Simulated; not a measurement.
Records of electronic-structure calculations.

## Lattice dynamics of GaSe (R3m)

The structure is trigonal, space group R3m (No. 160). Conventional cell: a = 3.747 Å, b = 3.747 Å, c = 24.501 Å, α = 90.00°, β = 90.00°, γ = 120.00°. Nearest to Ga lie 1 Ga at 2.43 Å and 3 Se at 2.46 Å. Ga has 1 Ga at 2.43 Å and 3 Se at 2.46 Å nearest. Nearest to Se lie 3 Ga at 2.46 Å. Se has 3 Ga at 2.46 Å nearest. Farther neighbours and most contacts between anions are not listed.

- method: DFT PBEsol, scalar-relativistic, plane waves, PAW
- program: unnamed code
- settings of one run: cutoff 420 eV, 9×9×9 k-mesh, fixed occupations
- cost: 3 runs, 8 min in all on 4 threads of Arm Neoverse V1, shared host (the runs of this entry)
- notes: These are harmonic frequencies at zero temperature: anharmonic shifts, linewidths and thermal expansion are left out.
- space group after relaxation (within 0.01 Å): R3m
- volume per atom: 24.8 Å³
- gap on the k-mesh: 1.15 eV
- highest optical mode at the zone centre (no LO-TO term): 304 cm⁻¹
- lowest optical zone-centre mode: 54.8 cm⁻¹
- imaginary modes at Γ (the only wavevector solved): none

The structure is stable against zone-centre distortions, since no mode there is imaginary; other wavevectors were not solved, so zone-boundary instabilities are untested. Without the field, the optical modes at Γ span 55 to 304 cm⁻¹.

[Hosts, paths, dates, database ids (printed as entryN), source tags and the programs' standing remarks are cut or masked in the printed files.]
